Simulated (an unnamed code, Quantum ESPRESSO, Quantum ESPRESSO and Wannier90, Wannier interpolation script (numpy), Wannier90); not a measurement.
**MgCd: spin Hall conductivity from Wannier functions**

Wanted: a Wannier model of MgCd with spin–orbit coupling and its spin Hall conductivity.

Main program and level: Quantum ESPRESSO and Wannier90; PBE, plane waves, spinors with spin–orbit coupling; Wannier interpolation.

## Step 1: The structure

Symmetry: P-6m2, No. 187, hexagonal system. The conventional cell has a = 3.168 Å, b = 3.168 Å, c = 4.933 Å, α = 90.00°, β = 90.00°, γ = 120.00°. Nearest to Mg lie 6 Cd at 3.07 Å and 6 Mg at 3.17 Å. Nearest to Cd lie 6 Mg at 3.07 Å and 6 Cd at 3.17 Å. Farther neighbours are not listed.

The cell is taken from the Materials Project. The cell comes from a database of computed structures and need not be a phase that has been made.

## Step 2: Self-consistent run

A spin Hall current needs spin–orbit coupling here, so the states are spinors from the start. The run fixes the density and the energy scale for the windows of the Wannier step.

File scf.in:

```
&control
  calculation = 'scf', prefix = 'w', outdir = './tmp', pseudo_dir = './pseudo'
/
&system
  ibrav = 0, nat = 2, ntyp = 2
  ecutwfc = 87
  occupations = 'smearing', smearing = 'mp', degauss = 0.009996
  nbnd = 45
  noncolin = .true., lspinorb = .true.
/
&electrons
  conv_thr = 1e-09, mixing_beta = 0.7, mixing_mode = 'plain', electron_maxstep = 100
/
CELL_PARAMETERS angstrom
 3.16834334 0.00000000 0.00000000
 -1.58417167 2.74386582 0.00000000
 0.00000000 0.00000000 4.93269306
ATOMIC_SPECIES
 Mg 1.0 Mg.upf
 Cd 1.0 Cd.upf
ATOMIC_POSITIONS crystal
 Mg 0.00000000 0.00000000 0.50000000
 Cd 0.66666667 0.33333333 0.00000000
K_POINTS automatic
 8 8 4 0 0 0
```

On the command line:

```
> OMP_NUM_THREADS=1 mpirun -n 2 pw.x -nk 2 -in scf.in > scf.out
```

Log:

```text
[excerpt: banner, timings and solver notes left out]
Program PWSCF v.7.5 starts
     bravais-lattice index     =            0
     lattice parameter (alat)  =       5.9873  a.u.
     unit-cell volume          =     289.3849 (a.u.)^3
     number of atoms/cell      =            2
     number of atomic types    =            2
     number of electrons       =        30.00
     number of Kohn-Sham states=           45
     kinetic-energy cutoff     =      87.0000  Ry
     charge density cutoff     =     348.0000  Ry
     scf convergence threshold =      1.0E-09
     mixing beta               =       0.7000
     number of iterations used =            8  plain     mixing
     Exchange-correlation= PBE
                           (   1   4   3   4   0   0   0)
     Non magnetic calculation with spin-orbit
     celldm(1)=   5.987301  celldm(2)=   0.000000  celldm(3)=   0.000000
     celldm(4)=   0.000000  celldm(5)=   0.000000  celldm(6)=   0.000000
     crystal axes: (cart. coord. in units of alat)
               a(1) = (   1.000000   0.000000   0.000000 )
               a(2) = (  -0.500000   0.866025   0.000000 )
               a(3) = (   0.000000   0.000000   1.556868 )
     reciprocal axes: (cart. coord. in units 2 pi/alat)
               b(1) = (  1.000000  0.577350 -0.000000 )
               b(2) = (  0.000000  1.154701  0.000000 )
               b(3) = (  0.000000 -0.000000  0.642315 )
     PseudoPot. # 1 for Mg read from file:
     ./pseudo/Mg.upf
     Pseudo is Norm-conserving, Zval = 10.0
     Generated using ONCVPSP code by D. R. Hamann
     PseudoPot. # 2 for Cd read from file:
     ./pseudo/Cd.upf
     Pseudo is Norm-conserving + core correction, Zval = 20.0
     Generated using ONCVPSP code by D. R. Hamann
     atomic species   valence    mass     pseudopotential
     Mg               10.00     1.00000     Mg( 1.00)
     Cd               20.00     1.00000     Cd( 1.00)
     12 Sym. Ops. (no inversion) found
   Cartesian axes
     site n.     atom                  positions (alat units)
         1        Mg     tau(   1) = (   0.0000000   0.0000000   0.7784341  )
         2        Cd     tau(   2) = (   0.5000000   0.2886751   0.0000000  )
     number of k points=    30  Methfessel-Paxton smearing, width (Ry)=  0.0100
                       cart. coord. in units 2pi/alat
        k(    1) = (   0.0000000   0.0000000   0.0000000), wk =   0.0039062
        k(    2) = (   0.0000000   0.0000000   0.1605788), wk =   0.0078125
[... cut ...]
    20.7731  20.7774  24.5726  24.5993  25.1968
          k = 0.2500 0.5774 0.0000 (  3987 PWs)   bands (ev):
   -92.3849 -92.3849 -65.6383 -65.6383 -57.4799 -57.4799 -51.6558 -51.6558
   -51.6515 -51.6514 -32.6094 -32.6093 -32.3238 -32.3237 -32.3185 -32.3185
     1.2383   1.2500   1.2548   1.2744   1.8417   1.8569   1.9864   1.9890
     2.0832   2.1091   8.7579   8.7625   9.1509   9.1553  11.5934  11.6287
    14.1939  14.2126  15.0603  15.1530  15.9459  15.9500  16.1101  16.1223
    17.9914  18.0090  18.2847  18.3394  26.1614
          k = 0.2500 0.5774 0.1606 (  3973 PWs)   bands (ev):
   -92.3847 -92.3847 -65.6383 -65.6383 -57.4798 -57.4798 -51.6557 -51.6557
   -51.6514 -51.6513 -32.6094 -32.6093 -32.3238 -32.3237 -32.3185 -32.3185
     1.2319   1.2459   1.2553   1.2733   1.8333   1.8495   2.0049   2.0054
     2.0924   2.1158   9.0817   9.0859   9.5626   9.5692  11.8445  11.8823
    12.0756  12.1169  13.2665  13.3444  15.3362  15.3418  18.6260  18.6495
    19.1194  19.1490  21.2387  21.2448  25.9426
          k = 0.2500 0.5774-0.3212 (  4012 PWs)   bands (ev):
   -92.3850 -92.3850 -65.6383 -65.6383 -57.4800 -57.4799 -51.6559 -51.6559
   -51.6515 -51.6515 -32.6094 -32.6093 -32.3238 -32.3237 -32.3185 -32.3185
     1.2242   1.2402   1.2558   1.2723   1.8250   1.8420   2.0198   2.0227
     2.1043   2.1240  10.0040  10.0228  10.1731  10.1876  10.4179  10.4329
    11.5298  11.5305  13.0963  13.1319  13.7597  13.7781  21.7886  21.8135
    22.2761  22.2794  23.0555  23.0593  23.9195
     the Fermi energy is    10.7127 ev
!    total energy              =    -469.40505571 Ry
     estimated scf accuracy    <          4.7E-10 Ry
     smearing contrib. (-TS)   =      -0.00006685 Ry
     internal energy E=F+TS    =    -469.40498886 Ry
     The total energy is F=E-TS. E is the sum of the following terms:
     one-electron contribution =    -297.37659093 Ry
     hartree contribution      =     151.18705851 Ry
     xc contribution           =     -64.30280367 Ry
     ewald contribution        =    -258.91265277 Ry
     convergence has been achieved in   7 iterations
     XML data file, charge density, pseudopotentials, collected wavefunctions
     Called by init_run:
     Called by electrons:
     Called by c_bands:
     Called by *egterg:
     Called by h_psi:
                                        0.00s GPU  (     521 calls)
     General routines
     Parallel routines
=------------------------------------------------------------------------------=
   JOB DONE.
=------------------------------------------------------------------------------=
=------------------------------------------------------------------------------=
   JOB DONE.
=------------------------------------------------------------------------------=
```

Elapsed: 74 s, on 2 MPI ranks of Arm Neoverse V1, shared host; 2.5 min of CPU time.

Read from the output:

```yaml
fermi_energy: 10.71 eV
```

The run, held to time reversal, converged; its Fermi energy lies at 10.71 eV on this program's zero.

## Step 3: States along a path

A path that lies mostly off the mesh serves as the test of the interpolation.

File bands.in:

```
&control
  calculation = 'bands', prefix = 'w', outdir = './tmp', pseudo_dir = './pseudo', verbosity = 'low'
/
&system
  ibrav = 0, nat = 2, ntyp = 2
  ecutwfc = 87
  occupations = 'smearing', smearing = 'mp', degauss = 0.009996
  nbnd = 45
  noncolin = .true., lspinorb = .true.
/
&electrons
  conv_thr = 1e-09, mixing_beta = 0.7, mixing_mode = 'plain', electron_maxstep = 100, diago_full_acc = .true.
/
CELL_PARAMETERS angstrom
 3.16834334 0.00000000 0.00000000
 -1.58417167 2.74386582 0.00000000
 0.00000000 0.00000000 4.93269306
ATOMIC_SPECIES
 Mg 1.0 Mg.upf
 Cd 1.0 Cd.upf
ATOMIC_POSITIONS crystal
 Mg 0.00000000 0.00000000 0.50000000
 Cd 0.66666667 0.33333333 0.00000000
K_POINTS crystal_b
6
 0.00000000 0.00000000 0.00000000 10
 0.50000000 -0.00000000 0.00000000 10
 0.33333333 0.33333333 0.00000000 10
 0.00000000 0.00000000 0.00000000 10
 0.00000000 0.00000000 0.50000000 10
 0.50000000 -0.00000000 0.50000000 10
```

On the command line:

```
> OMP_NUM_THREADS=1 mpirun -n 2 pw.x -nk 2 -in bands.in > bands.out
```

Log:

```text
[excerpt: banner, timings and solver notes left out]
[banner, memory and clock lines left out]
     bravais-lattice index     =            0
     lattice parameter (alat)  =       5.9873  a.u.
     unit-cell volume          =     289.3849 (a.u.)^3
     number of atoms/cell      =            2
     number of atomic types    =            2
     number of electrons       =        30.00
     number of Kohn-Sham states=           45
     kinetic-energy cutoff     =      87.0000  Ry
     charge density cutoff     =     348.0000  Ry
     Exchange-correlation= PBE
[...]
k = 0.5000 0.2887 0.3212 (  3972 PWs)   bands (ev):
   -92.3848 -92.3848 -65.6386 -65.6386 -57.4791 -57.4791 -51.6582 -51.6582
   -51.6466 -51.6466 -32.6086 -32.6086 -32.3258 -32.3258 -32.3143 -32.3143
     1.0182   1.0182   1.1736   1.1736   1.8662   1.8662   2.0711   2.0711
     2.4146   2.4146   8.9537   8.9537   9.1677   9.1677   9.5115   9.5115
    10.8693  10.8693  18.3516  18.3516  18.9631  18.9631  19.3518  19.3518
    20.7857  20.7857  21.5070  21.5070  22.2053
     XML data file, pseudopotentials, collected wavefunctions
                                        0.00s GPU  (    1476 calls)
                                        0.00s GPU  (    1476 calls)
```

Run time: 2.3 min. Hardware: 2 MPI ranks; 4.6 min of CPU time.

## Step 4: States on the Wannier mesh

This interface needs every point of a uniform mesh, without symmetry, and many empty states for the outer window.

File nscf.in:

```
&control
  calculation = 'nscf', prefix = 'w', outdir = './tmp', pseudo_dir = './pseudo', verbosity = 'low'
/
&system
  ibrav = 0, nat = 2, ntyp = 2
  ecutwfc = 87
  occupations = 'smearing', smearing = 'mp', degauss = 0.009996
  nbnd = 70
  noncolin = .true., lspinorb = .true.
  nosym = .true., noinv = .true.
/
&electrons
  conv_thr = 1e-09, mixing_beta = 0.7, mixing_mode = 'plain', electron_maxstep = 100, diago_full_acc = .true.
/
CELL_PARAMETERS angstrom
 3.16834334 0.00000000 0.00000000
 -1.58417167 2.74386582 0.00000000
 0.00000000 0.00000000 4.93269306
ATOMIC_SPECIES
 Mg 1.0 Mg.upf
 Cd 1.0 Cd.upf
ATOMIC_POSITIONS crystal
 Mg 0.00000000 0.00000000 0.50000000
 Cd 0.66666667 0.33333333 0.00000000
K_POINTS crystal
75
 0.0000000000 0.0000000000 0.0000000000 0.01333333
 0.0000000000 0.0000000000 0.3333333333 0.01333333
 0.0000000000 0.0000000000 0.6666666667 0.01333333
 ... (the rest of the uniform mesh)
```

On the command line:

```
> OMP_NUM_THREADS=1 mpirun -n 2 pw.x -nk 2 -in nscf.in > nscf.out
```

Log:

```text
[excerpt: banner, timings and solver notes left out]
[banner, memory and clock lines left out]
     bravais-lattice index     =            0
     lattice parameter (alat)  =       5.9873  a.u.
     unit-cell volume          =     289.3849 (a.u.)^3
     number of atoms/cell      =            2
     number of atomic types    =            2
     number of electrons       =        30.00
     number of Kohn-Sham states=           70
     kinetic-energy cutoff     =      87.0000  Ry
     charge density cutoff     =     348.0000  Ry
[...]
14.5306  14.6432  15.8779  16.0689  16.4661  16.5142  17.2492  17.2903
    22.1832  22.2130  23.9021  23.9626  24.7191  24.8322  25.5832  25.6119
    26.2942  26.4263  27.6662  27.6698  28.8392  28.8513  30.2762  30.4411
    30.9583  31.0388  35.1569  35.1788  35.3970  35.4142  36.6861  36.7289
    37.0696  37.1252  38.1456  38.2193  38.9450  38.9673
     the Fermi energy is    10.5956 ev
     (compare with:    10.7127 eV, computed in scf)
     XML data file, pseudopotentials, collected wavefunctions
                                        0.00s GPU  (    1877 calls)
                                        0.00s GPU  (    1877 calls)
```

Wall time 7.3 min (2 MPI ranks).

## Step 5: Overlaps, projections and spin matrices

Overlaps between neighbouring points give spreads and the position operator; the spin matrices serve the spin current.

File pw2wan.in:

```
&inputpp
  outdir = './tmp', prefix = 'w', seedname = 'w'
  write_mmn = .true., write_amn = .true., write_spn = .true., spn_formatted = .true.
/
```

On the command line:

```
> OMP_NUM_THREADS=1 mpirun -n 2 pw2wannier90.x -in pw2wan.in > pw2wannier90.out
```

Log:

```text
[excerpt: banner, timings and solver notes left out]
[banner, memory and clock lines left out]
     Reading nscf_save data
     ./tmp/w.save/
     IMPORTANT: XC functional enforced from input :
     Exchange-correlation= PBE
                           (   1   4   3   4   0   0   0)
     Any further DFT definition will be discarded
     Please, verify this is what you really want
     Reading collected, re-writing distributed wavefunctions
      Spin CASE ( non-collinear )
  Wannier mode is: standalone
  -----------------
  *** Reading nnkp
  -----------------
[...]
0.000000    0.000000    0.778434  1  1  1    1.000000
[... cut ...]
  *** Compute  A projections
  Number of local k points =       75
  AMN calculated
  ---------------
  *** Compute  M
  ---------------
  Number of local k points =       75
  MMN calculated
  ------------------
  *** Compute  Spin
  ------------------
  Number of local k points =       75
  SPIN calculated
  *** Orbital terms are not computed
  *** SHC terms are not computed
  ----------------
  *** Write bands
  ----------------
  *** Plot info is not printed
  *** Parity info is not printed
  ------------
  *** Stop pp
  ------------
     Internal routines:
     Internal routines:
```

It took 66 s on 2 MPI ranks.

## Step 6: Wannier90

The subspace is chosen for smoothness across the zone with the frozen states kept; with no localisation steps the functions are the projections of the trial orbitals on that subspace.

File w.win:

```
num_wann = 26
num_bands = 54
exclude_bands = 1-16
dis_win_max = 32.04
dis_froz_max = 13.71
dis_num_iter = 100
dis_conv_tol = 1e-7
dis_mix_ratio = 0.8
num_iter = 0
conv_tol = 1e-6
conv_window = 4
num_print_cycles = 50
guiding_centres = true
spinors = true
spn_formatted = true
write_u_matrices = true
begin projections
f=0.000000,0.000000,0.500000:s;p
f=0.666667,0.333333,0.000000:s;p;d
end projections
begin unit_cell_cart
ang
 3.16834334 0.00000000 0.00000000
 -1.58417167 2.74386582 0.00000000
 0.00000000 0.00000000 4.93269306
end unit_cell_cart
begin atoms_frac
Mg 0.00000000 0.00000000 0.50000000
Cd 0.66666667 0.33333333 0.00000000
end atoms_frac
mp_grid = 5 5 3
begin kpoints
 0.0000000000 0.0000000000 0.0000000000
 0.0000000000 0.0000000000 0.3333333333
 0.0000000000 0.0000000000 0.6666666667
 ... (the rest of the uniform mesh)
end kpoints
```

On the command line:

```
> OMP_NUM_THREADS=1 mpirun -n 2 wannier90.x w > wannier90.out
```

Log:

```text
[excerpt: banners, tables of k-points and intermediate centres left out]
                                    SYSTEM
                                    ------
                              Lattice Vectors (Ang)
                    a_1     3.168343   0.000000   0.000000
                    a_2    -1.584172   2.743866   0.000000
                    a_3     0.000000   0.000000   4.932693
                   Unit Cell Volume:      42.88241  (Ang^3)
                        Reciprocal-Space Vectors (Ang^-1)
                    b_1     1.983114   1.144951  -0.000000
                    b_2     0.000000   2.289903   0.000000
                    b_3     0.000000  -0.000000   1.273784
 *----------------------------------------------------------------------------*
 |   Site       Fractional Coordinate          Cartesian Coordinate (Ang)     |
 +----------------------------------------------------------------------------+
 | mg   1   0.00000   0.00000   0.50000   |    0.00000   0.00000   2.46635    |
 | cd   1   0.66667   0.33333   0.00000   |    1.58417   0.91462   0.00000    |
 *----------------------------------------------------------------------------*
                                ------------
                                K-POINT GRID
[... cut ...]
  WF centre and spread    8  (  0.000009, -0.332236,  2.466347 )     3.04535053
  WF centre and spread    9  (  1.584174,  0.914620,  0.000000 )     2.32320849
  WF centre and spread   10  (  1.584174,  0.914620,  0.000000 )     2.32320849
  WF centre and spread   11  (  1.584171,  0.914622,  0.000000 )     2.54776452
  WF centre and spread   12  (  1.584171,  0.914622,  0.000000 )     2.54776452
  WF centre and spread   13  (  1.584172,  0.917242, -0.000000 )     2.68942925
  WF centre and spread   14  (  1.584172,  0.917242,  0.000000 )     2.68942925
  WF centre and spread   15  (  1.584176,  0.911293, -0.000000 )     2.68985024
  WF centre and spread   16  (  1.584176,  0.911293,  0.000000 )     2.68985024
  WF centre and spread   17  (  1.584171,  0.914622,  0.000000 )     0.61085603
  WF centre and spread   18  (  1.584171,  0.914622,  0.000000 )     0.61085603
  WF centre and spread   19  (  1.584165,  0.912537, -0.000000 )     0.61320033
  WF centre and spread   20  (  1.584165,  0.912537, -0.000000 )     0.61320033
  WF centre and spread   21  (  1.584172,  0.916727, -0.000000 )     0.61319923
  WF centre and spread   22  (  1.584172,  0.916727, -0.000000 )     0.61319923
  WF centre and spread   23  (  1.584167,  0.914248,  0.000000 )     0.60828028
  WF centre and spread   24  (  1.584167,  0.914248, -0.000000 )     0.60828028
  WF centre and spread   25  (  1.584166,  0.915002, -0.000000 )     0.60828074
  WF centre and spread   26  (  1.584166,  0.915002,  0.000000 )     0.60828074
  Sum of centres and spreads ( 28.515093, 16.410238, 19.730772 )    49.51827269
         Spreads (Ang^2)       Omega I      =    27.656951127
        ================       Omega D      =     0.893136413
                               Omega OD     =    20.968185160
    Final Spread (Ang^2)       Omega Total  =    49.518272699
 Writing checkpoint file w.chk... done
 *---------------------------------------------------------------------------*
 |                               PLOTTING                                    |
 *---------------------------------------------------------------------------*
 *===========================================================================*
 *===========================================================================*
 All done: wannier90 exiting
```

Wannier90's subspace iteration was stopped at its cap, which is common practice; the check of the interpolation is the first test of the model.

This step gave:

- gauge-invariant spread: 27.66 Å²
- diagonal spread: 0.8931 Å²
- off-diagonal spread: 20.97 Å²
- total spread: 49.52 Å²

[end of part 1 of 2]

[Logs and program files are shortened in this print: banners, set-up blocks, solver, clock and traceback lines can be left out without a mark of their own.]

[Logs are printed without paths, hosts, clocks, repeated set-up lines and the standing remarks that a program may print on its own settings, such as how far it seeks lower states.]

[Hosts, paths, dates, database ids (printed as entryN), source tags and the programs' standing remarks are cut or masked in the printed files.]

[Where a cell is said to come from a database of computed structures, the database is the Materials Project.]

[Lattice constants of own cells that a recipe calls measured were typed without a cited source.]
